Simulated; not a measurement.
# Optical spectrum of SrCl2, level by level

How far do the settings move the optical read-outs of SrCl2?

Calculated with an electronic-structure code; DFT, PBE, plane-wave PAW, default files, scalar-relativistic, independent-particle optical response without local fields.

This is a report of a sequence of runs, with most program output left out.

## Step 1: Set-up

Symmetry: Fm-3m, No. 225, cubic system. The conventional cell has a = 6.977 Å, b = 6.977 Å, c = 6.977 Å, α = 90.00°, β = 90.00°, γ = 90.00°. Sr has 8 Cl at 3.02 Å nearest. Nearest to Cl lie 4 Sr at 3.02 Å. Farther neighbours and most contacts between anions are not listed.

## Step 2: Spectrum

With the density converged, the vertical transitions are summed over the zone.

input.yaml reads:

```yaml
crystal:
  lattice:
    - [0.0, 3.48835, 3.48835]
    - [3.48835, 0.0, 3.48835]
    - [3.48835, 3.48835, 0.0]
  atoms:
    - { symbol: Sr, position: [0.0, 0.0, 0.0] }
    - { symbol: Cl, position: [0.75, 0.75, 0.75] }
    - { symbol: Cl, position: [0.25, 0.25, 0.25] }
kpoints:
  mp_grid: { grid: [6, 6, 6] }
scf:
  occupations: { method: fixed }
hamiltonian:
  xc: pbe
  pseudopotentials: { kind: paw }
output:
  optics:
    e_range: [0, 22]
    de: 0.05
    sigma: 0.15
    nscf_kmesh: { grid: [8, 8, 8] }
    bands: { spectra_wanted_up_to: 22 }
```

Run with:

```console
$ dft run input.yaml --threads 4 --pin off --max-ram 8192MiB --backend cpu --events-out ev --progress --plain --runs-dir out
```

Elapsed: 2.6 s, on 4 threads of AMD EPYC 9R45, shared host; peak memory 0.79 GiB.

This step gave:

| Quantity | Value |
| --- | --- |
| electronic dielectric constant ε∞, mean over x, y and z (by symmetry where fewer were run) | 3.214 |
| absorption onset, first axis (α over 10⁴ cm⁻¹, or the direct gap if that lies higher) | 5.657 eV |
| main peak of Im epsilon, first axis | 7.604 eV |
| centre of weight of the strongest loss peak in the window | 17.18 eV |
| least direct gap on the mesh | 5.508 eV |
| bands summed | 56 |
| spectra valid up to | 31.34 eV |
| program's estimate of the k-sum error in Im epsilon | 0.43 % |
| electrons in the f-sum | 20.26 |

The Im ε, any direction has structure finer than the step of the table below, so its rows give means over 1 eV, whole bins alone (the curve runs from 0 to 22 eV). Peaks (eV: height): 7.6: 8.86, 9.6: 4.94, 21.2: 2.26.

The Im ε, any direction by photon energy; means over each step:

```
photon energy (eV)  Im ε, any direction
                 5               2.8e-4
                 6                0.598
                 7                 3.66
                 8                 6.75
                 9                 3.54
                10                 3.16
                11                 1.95
                12                 2.45
                13                 2.21
                14                 1.81
                15                 1.70
                16                 1.10
                17                0.618
                18                0.502
                19                0.422
                20                0.401
                21                 1.30
```

## Step 3: Sum at the mesh points, 8×8×8

How good is the plain sum over mesh points?

input.yaml: that of step 2 with these lines changed.

```diff
@@ -22,2 +22,3 @@
     nscf_kmesh: { grid: [8, 8, 8] }
+    kdotp_interpolation: "off"
     bands: { spectra_wanted_up_to: 22 }
```

It took 1.5 s on 4 threads; peak memory 0.45 GiB.

Numbers from this step:

* electronic dielectric constant ε∞, mean over x, y and z (by symmetry where fewer were run): 3.215
* centre of weight of the strongest loss peak in the window: 17.16 eV

The sum runs over mesh points 0.19 Å⁻¹ apart with no interpolation, so peaks are partly noise of the mesh and static values carry its error.

The Im ε has structure finer than the step of the table below, so its rows give means over 1 eV, whole bins alone (the curve runs from 0 to 22 eV). Peaks (eV: height): base run 7.6: 8.86, 9.6: 4.94, 21.2: 2.26; sum at the mesh points, 8×8×8 7.6: 9.20, 9.6: 4.79, 11.7: 3.00, 13.9: 2.41.

The runs together. Im ε against photon energy; means over each step:

```
photon energy (eV)  base run  sum at the mesh points, 8×8×8
                 4         0                              0
                 5    2.8e-4                        0.00141
                 6     0.598                          0.575
                 7      3.66                           3.66
                 8      6.75                           6.78
                 9      3.54                           3.56
                10      3.16                           3.14
                11      1.95                           1.90
                12      2.45                           2.53
                13      2.21                           2.22
                14      1.81                           1.76
                15      1.70                           1.71
                16      1.10                           1.10
                17     0.618                          0.621
                18     0.502                          0.513
                19     0.422                          0.418
                20     0.401                          0.399
                21      1.30                           1.30
```

ε∞ stays at 3.21, the least direct gap stays at 5.51 eV and the centre of weight of the strongest loss peak stays at 17.2 eV, in 58 % of the base run's time.

## Step 4: Norm-conserving files

Against step 2, at the same geometry, the potentials and the cutoff change.

Another family of potentials for the same physics.

This step: DFT, PBE, plane waves, norm-conserving files, scalar-relativistic, independent-particle optical response without local fields.

input.yaml: that of step 3 with these lines changed.

```diff
@@ -15,3 +15,3 @@
   xc: pbe
-  pseudopotentials: { kind: paw }
+  pseudopotentials: { kind: nc }
 output:
@@ -22,3 +22,2 @@
     nscf_kmesh: { grid: [8, 8, 8] }
-    kdotp_interpolation: "off"
     bands: { spectra_wanted_up_to: 22 }
```

The cutoff isn't typed and follows the default for these files.

Run time: 4.3 s. Hardware: 4 threads; peak memory 1.1 GiB.

Read-outs, printed or worked out from the files:

```
electronic dielectric constant ε∞, mean over x, y and z (by symmetry where fewer were run) : 3.224
main peak of Im epsilon, first axis                                                        : 7.607 eV
centre of weight of the strongest loss peak in the window                                  : 17.20 eV
least direct gap on the mesh                                                               : 5.512 eV
bands summed                                                                               : 57
spectra valid up to                                                                        : 31.36 eV
program's estimate of the k-sum error in Im epsilon                                        : 0.44 %
electrons in the f-sum                                                                     : 20.57
```

The Im ε has structure finer than the step of the table below, so its rows give means over 1 eV, whole bins alone (the curve runs from 0 to 22 eV). Peaks (eV: height): base run 7.6: 8.86, 9.6: 4.94, 21.2: 2.26; norm-conserving files 7.6: 8.85, 9.6: 4.95, 12.6: 2.69, 21.2: 2.30.

The runs together. Table of Im ε by photon energy; means over each step:

```
photon energy (eV)  base run  norm-conserving files
                 5    2.8e-4                 2.8e-4
                 6     0.598                  0.591
                 7      3.66                   3.63
                 8      6.75                   6.76
                 9      3.54                   3.55
                10      3.16                   3.18
                11      1.95                   1.95
                12      2.45                   2.47
                13      2.21                   2.24
                14      1.81                   1.83
                15      1.70                   1.73
                16      1.10                   1.12
                17     0.618                  0.633
                18     0.502                  0.517
                19     0.422                  0.433
                20     0.401                  0.412
                21      1.30                   1.31
```

ε∞ goes from 3.21 to 3.22, the least direct gap stays at 5.51 eV, the onset stays at 5.66 eV and the main peak hardly moves (7.604 to 7.607 eV), at 1.7 times the base run's time.

## Step 5: All-electron LAPW

The same functional with all electrons and no frozen core.

This step: DFT, PBE, all-electron LAPW, scalar-relativistic, independent-particle optical response without local fields.

input.yaml: that of step 4 with these lines changed.

```diff
@@ -15,3 +15,3 @@
   xc: pbe
-  pseudopotentials: { kind: nc }
+  pseudopotentials: { kind: all_electron, lapw: {} }
 output:
```

It took 3 s on 4 threads; peak memory 0.49 GiB; 11 s of CPU time.

This step gave:

| Item | Value |
| --- | --- |
| electronic dielectric constant ε∞, mean over x, y and z (by symmetry where fewer were run) | 3.208 |
| centre of weight of the strongest loss peak in the window | 17.17 eV |
| least direct gap on the mesh | 5.509 eV |
| bands summed | 77 |
| spectra valid up to | 34.10 eV |
| electrons in the f-sum | 22.89 |

The sum runs over mesh points 0.19 Å⁻¹ apart with no interpolation, so peaks are partly noise of the mesh and static values carry its error.

The Im ε has structure finer than the step of the table below, so its rows give means over 0.5 eV, whole bins alone (the curve runs from 0 to 22 eV). Peaks (eV: height): base run 7.60: 8.86, 9.55: 4.94, 21.25: 2.26; all-electron LAPW 7.60: 9.20, 9.60: 4.79, 11.70: 3.00, 13.90: 2.41.

The runs together. The Im ε by photon energy; means over each step:

```
photon energy (eV)  base run  all-electron LAPW
               5.0         0                  0
               5.5    0.0347             0.0427
               6.0     0.503              0.566
               6.5      1.60               1.54
               7.0      3.00               3.05
               7.5      7.67               7.59
               8.0      6.45               6.49
               8.5      4.69               4.67
               9.0      3.09               3.06
               9.5      4.42               4.46
              10.0      3.02               3.01
              10.5      1.74               1.70
              11.0      1.86               1.94
              11.5      2.55               2.47
              12.0      2.32               2.43
              12.5      2.57               2.32
              13.0      2.22               2.47
              13.5      1.72               1.54
              14.0      1.89               2.03
              14.5      1.86               1.90
              15.0      1.83               1.75
              15.5      1.32               1.35
              16.0      1.08               1.06
              16.5     0.711              0.708
              17.0     0.591              0.638
              17.5     0.664              0.636
              18.0     0.491              0.488
              18.5     0.410              0.410
              19.0     0.436              0.432
              19.5     0.410              0.413
              20.0     0.413              0.413
              20.5     0.416              0.421
              21.0      1.38               1.37
              21.5      1.78               1.79
```

ε∞ stays at 3.21, the least direct gap stays at 5.51 eV and the centre of weight of the strongest loss peak stays at 17.2 eV, at about the same cost. This run lacks the estimate for the higher bands; the summed bands alone gave 3.21 in the other. Part of this change is the error of a sum at mesh points without interpolation, not the method.

## Step 6: The ladder

Times are for 4 threads of AMD EPYC 9R45, shared host. The series side by side:

```
no.                                              run  electronic dielectric constant ε∞, mean over x, y and z (by symmetry where fewer were run)  centre of weight of the strongest loss peak in the window (eV)  least direct gap on the mesh (eV)   time  memory (GiB)
  1                                         spectrum                                                                                       3.214                                                           17.18                              5.508  2.6 s          0.79
  2  sum at the mesh points, 8×8×8 (k not converged)                                                                                       3.215                                                           17.16                              5.508  1.5 s          0.45
  3                            norm-conserving files                                                                                       3.224                                                           17.20                              5.512  4.3 s           1.1
  4              all-electron LAPW (k not converged)                                                                                       3.208                                                           17.17                              5.509    3 s          0.49
```

## Step 7: Summary of results

```
electronic dielectric constant ε∞, mean over x, y and z (by symmetry where fewer were run) (independent particles) : 3.21
absorption onset, first axis (α over 10⁴ cm⁻¹, or the direct gap if that lies higher)                              : 5.66 eV
main peak of Im epsilon, first axis                                                                                : 7.60 eV
centre of weight of the strongest loss peak in the window, first axis                                              : 17.2 eV
```

ε∞ changes by under 1 % in “norm-conserving files”, “all-electron LAPW” and “sum at the mesh points, 8×8×8”. The absorption coefficient passes 10⁴ cm⁻¹ at 5.66 eV, in the ultraviolet, so the visible is passed. Excitons and phonon-assisted transitions are missing, and so are local fields; PBE gaps are as a rule too small, which pulls the onset down and ε∞ up. In the base run ε includes the program's bounded estimate of what the bands above those summed add.

[Logs are printed without paths, hosts, clocks, repeated set-up lines and the standing remarks that a program may print on its own settings, such as how far it seeks lower states.]

[Hosts, paths, dates, database ids (printed as entryN), source tags and the programs' standing remarks are cut or masked in the printed files.]
